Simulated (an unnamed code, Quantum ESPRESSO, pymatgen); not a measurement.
# B2Pd5: a ladder of relaxations against experiment, part 2 of 2

A determination of B2Pd5 (Powder Diffraction 16 98 2001; from the Crystallography Open Database) has the symmetry C2/c by its coordinates and, in the standard setting, a = 12.7759 Å, b = 4.9497 Å, c = 5.4704 Å, β = 97.05°; the temperature isn't stated. Of 1 other database entry left by a screen for date, conditions and known doubts (one for each paper, copies merged, outliers from papers on other subjects dropped), 1 agrees within 0.3 % on the edges; its volume differs by +0.2 %. The calculations give a static lattice, without the thermal and zero-point expansion that the measured cell holds, so a cell somewhat smaller than measured can be the better one. How near does each level of theory come, and at what cost?

Plane-wave DFT relaxations.

So far, conv a (Å): step 2 (PBEsol, the base run) 12.7; step 3 (r2SCAN, cutoff 500 eV) 12.9; step 5 (LDA) 12.6; step 6 (PBEsol-D3(BJ)) 12.6.

## 7. PBEsol (QE, GBRV)

Level of this step: DFT, PBEsol, plane waves, GBRV 1.5 ultrasoft potentials, scalar-relativistic, no spin, cell and ions relaxed at zero pressure, no thermal or zero-point expansion (Quantum ESPRESSO).

The next run changes the settings shown in the input.

Contents of pw.in:

```
&control
  calculation = 'vc-relax'
  pseudo_dir = './'
  outdir = './tmp'
  disk_io = 'none'
  tstress = .true.
  tprnfor = .true.
  forc_conv_thr = 3.89e-04
  etot_conv_thr = 1.0e-4
  nstep = 60
/
&system
  ibrav = 0
  nat = 14
  ntyp = 2
  ecutwfc = 40
  ecutrho = 240
  occupations = 'smearing'
  smearing = 'fd'
  degauss = 0.00367
/
&electrons
  conv_thr = 7.0e-08
  mixing_beta = 0.4
  electron_maxstep = 120
/
&ions
/
&cell
  press_conv_thr = 0.15
/
ATOMIC_SPECIES
  B 10.810 b_pbesol_v1.4.uspp.F.UPF
  Pd 106.420 pd_pbesol_v1.4.uspp.F.UPF
CELL_PARAMETERS angstrom
  6.38795000 -2.47485000 0.00000000
  6.38795000 2.47485000 0.00000000
  -0.67131729 0.00000000 5.42905234
ATOMIC_POSITIONS crystal
  B 0.79500000 0.41700000 0.07700000
  B 0.58300000 0.20500000 0.42300000
  B 0.20500000 0.58300000 0.92300000
  B 0.41700000 0.79500000 0.57700000
  Pd 0.64010000 0.78530000 0.31380000
  Pd 0.21470000 0.35990000 0.18620000
  Pd 0.35990000 0.21470000 0.68620000
  Pd 0.78530000 0.64010000 0.81380000
  Pd 0.00060000 0.19100000 0.42130000
  Pd 0.80900000 0.99940000 0.07870000
  Pd 0.99940000 0.80900000 0.57870000
  Pd 0.19100000 0.00060000 0.92130000
  Pd 0.42730000 0.57270000 0.25000000
  Pd 0.57270000 0.42730000 0.75000000
K_POINTS automatic
  7 7 6 0 0 0
```

Started as:

```
> OMP_NUM_THREADS=1 mpirun -n 4 pw.x -nk 4 -in pw.in > pw.x.log
```

The program printed:

```text
Program PWSCF v.7.5 starts

     This program is part of the open-source Quantum ESPRESSO suite
     for quantum simulation of materials; please cite
         "P. Giannozzi et al., J. Phys.:Condens. Matter 21 395502 (2009);
         "P. Giannozzi et al., J. Phys.:Condens. Matter 29 465901 (2017);
         "P. Giannozzi et al., J. Chem. Phys. 152 154105 (2020);
          URL
     in publications or presentations arising from this work. More details at

     Parallel version (MPI & OpenMP), running on       4 processor cores
     Number of MPI processes:                 4
     Threads/MPI process:                     1

     MPI processes distributed on     1 nodes
     43313 MiB available memory on the printing compute node when the environment starts

     Current dimensions of program PWSCF are:
     Max number of different atomic species (ntypx) = 10
     Max number of k-points (npk) =  40000
     Max angular momentum in pseudopotentials (lmaxx) =  4
     Message from routine setup:
     using ibrav=0 with symmetry is DISCOURAGED, use correct ibrav instead

     K-points division:     npool     =       4
     Subspace diagonalization in iterative solution of the eigenvalue problem:
     a serial algorithm will be used

     G-vector sticks info
     --------------------
     sticks:   dense  smooth     PW     G-vecs:    dense   smooth      PW
     Sum        2149    1435    441                72677    39507    6681

     Using Slab Decomposition

     bravais-lattice index     =            0
     lattice parameter (alat)  =      12.9458  a.u.
     unit-cell volume          =    1158.4066 (a.u.)^3
     number of atoms/cell      =           14
     number of atomic types    =            2
     number of electrons       =       172.00
     number of Kohn-Sham states=          103
     kinetic-energy cutoff     =      40.0000  Ry
     charge density cutoff     =     240.0000  Ry
     scf convergence threshold =      7.0E-08
     mixing beta               =       0.4000
     number of iterations used =            8  plain     mixing
     energy convergence thresh.=      1.0E-04
     force convergence thresh. =      3.9E-04
     press convergence thresh. =      1.5E-01
     Exchange-correlation= SLA  PW   PSX  PSC
                           (   1   4  10   8   0   0   0)
     nstep                     =           60

     celldm(1)=  12.945767  celldm(2)=   0.000000  celldm(3)=   0.000000
     celldm(4)=   0.000000  celldm(5)=   0.000000  celldm(6)=   0.000000

     crystal axes: (cart. coord. in units of alat)
               a(1) = (   0.932465  -0.361260   0.000000 )
               a(2) = (   0.932465   0.361260   0.000000 )
               a(3) = (  -0.097994   0.000000   0.792492 )

     reciprocal axes: (cart. coord. in units 2 pi/alat)
[...]
hartree contribution      =     377.94313805 Ry
     xc contribution           =    -323.43724836 Ry
     ewald contribution        =   -1596.49602196 Ry

     convergence has been achieved in   8 iterations

[...]
Forces acting on atoms (cartesian axes, Ry/au):

     atom    1 type  1   force =     0.01576290   -0.00869756    0.00155329
     atom    2 type  1   force =    -0.01576290   -0.00869756   -0.00155329
     atom    3 type  1   force =    -0.01576290    0.00869756   -0.00155329
[...]
atom   13 type  2   force =     0.00000000   -0.00105296   -0.00000000
     atom   14 type  2   force =    -0.00000000    0.00105296    0.00000000

     Total force =     0.036513     Total SCF correction =     0.000151

     Computing stress (Cartesian axis) and pressure

[...]
total   stress  (Ry/bohr**3)                   (kbar)     P=        4.78
   0.00003649  -0.00000000  -0.00000147            5.37       -0.00       -0.22
  -0.00000000   0.00001862   0.00000000           -0.00        2.74        0.00
  -0.00000147   0.00000000   0.00004239           -0.22        0.00        6.24

     Energy error            =      5.3E-03 Ry
     Gradient error          =      1.6E-02 Ry/Bohr
     Cell gradient error     =      6.2E+00 kbar

     number of scf cycles    =   3
     number of bfgs steps    =   2

     enthalpy           old  =   -2012.1208050383 Ry
     enthalpy           new  =   -2012.1260552181 Ry

     CASE: enthalpy          _new < enthalpy          _old

     new trust radius        =       0.0786064406 bohr
     new conv_thr            =       0.0000000284 Ry

     new unit-cell volume =   1150.55462 a.u.^3 (   170.49460 Ang^3 )
     density =     10.78596 g/cm^3

CELL_PARAMETERS (angstrom)
   6.397448605  -2.450639944   0.024776759
   6.397448605   2.450639944   0.024776759
  -0.651251421  -0.000000000   5.434915892

ATOMIC_POSITIONS (crystal)
B                0.8106479427        0.4128784910        0.0784545735
B                0.5871215090        0.1893520573        0.4215454265
B                0.1893520573        0.5871215090        0.9215454265
[...]
Pd               0.4262869943        0.5737130057        0.2500000000
Pd               0.5737130057        0.4262869943        0.7500000000

     Message from routine punch:
     Nothing written, as per user request (disk_io='none')
     NEW-OLD atomic charge density approx. for the potential
     New effective cutoffs (rho, wfc):  244.54   40.77

[...]

     Self-consistent Calculation

[...]
ethr =  1.38E-07,  avg # of iterations =  1.0

     negative rho (up, down):  7.828E-01 0.000E+00

     total energy              =   -2012.12954270 Ry
     estimated scf accuracy    <       0.00000909 Ry

     iteration #  6     ecut=    40.00 Ry     beta= 0.40
     Davidson diagonalization with overlap
     ethr =  5.29E-09,  avg # of iterations =  2.0

     negative rho (up, down):  7.828E-01 0.000E+00

     total energy              =   -2012.12954365 Ry
     estimated scf accuracy    <       0.00000048 Ry

     iteration #  7     ecut=    40.00 Ry     beta= 0.40
     Davidson diagonalization with overlap
[key lines of the parts left out:]
the Fermi energy is    18.3876 ev
```

The run was cut off at its time limit.

The time limit ended the run. More cores or a longer limit might finish it.

## 8. All runs together

```csv
run,Δa (%),Δb (%),Δc (%),ΔV (%),largest atom shift from the start (Å),wall time
PBEsol,-0.45,-0.24,-0.26,-1.0,0.125,2.1 min
r2SCAN,+0.61,+0.33,+0.35,+1.3,0.126,5.6 min
LDA,-1.31,-0.89,-1.16,-3.4,0.127,2.3 min
PBEsol-D3(BJ),-1.61,-1.10,-1.20,-3.9,0.123,2.7 min
```

Shifts are changes of fractional coordinates times the final cell. The unnamed code times are on 4 threads of Arm Neoverse V2, shared host.

## 9. Outcome

```
measured volume                            : 12.261 Å³ an atom
range over the levels shown, base settings : -3.9 to +1.3 %
a, PBEsol                                  : 12.7187 Å (measured 12.7759 Å)
b, PBEsol                                  : 4.9378 Å (measured 4.9497 Å)
c, PBEsol                                  : 5.4559 Å (measured 5.4704 Å)
```

**Reading.** Among the levels shown here at base settings, nearest the measured volume is PBEsol (-1.0 %) and furthest PBEsol-D3(BJ) (-3.9 %). Thermal and zero-point motion add to the measured volume, from a few tenths of a percent in stiff or open networks to a few percent in soft salts, soft metals and crystals of the lightest elements, and a static lattice lacks it, so the fair target lies somewhat below the measured value, by an amount that wasn't calculated. The other entries differ from the reference by up to 0.2 % in volume. The order among levels that lie close together is therefore not settled, and convergence was looked at for the base level at most. PBEsol adds 2.4 points of volume to LDA, and both lie below the measurement. Dispersion changes the volume by -2.9 points in PBEsol-D3(BJ). Pairwise terms ignore metallic screening; in a metal they tend to overbind, and a gain from them may be a cancelling of errors. No denser mesh or higher cutoff was run at the base level, so convergence in that isn't shown. Every level moves an atom by 0.12 Å or more, which can come from the entry's coordinates or from the change of the cell. Among the unnamed-code levels shown, wall times run from 2.1 min (PBEsol) to 5.6 min (r2SCAN); they depend on the number of relaxation steps and on a shared host as well as on the functional. The series held 2 more runs that this account leaves out, of which 1 didn't finish. A further level at base settings is among them, so «nearest», «furthest» and the ranges hold for the levels shown alone. 1 further run with a known fault of the program or a mislabelled level is not counted.

[Logs are printed without paths, hosts, clocks, repeated set-up lines and the standing remarks that a program may print on its own settings, such as how far it seeks lower states.]

[Hosts, paths, dates, database ids (printed as entryN), source tags and the programs' standing remarks are cut or masked in the printed files.]

[Quantum ESPRESSO's closing line is left out.]
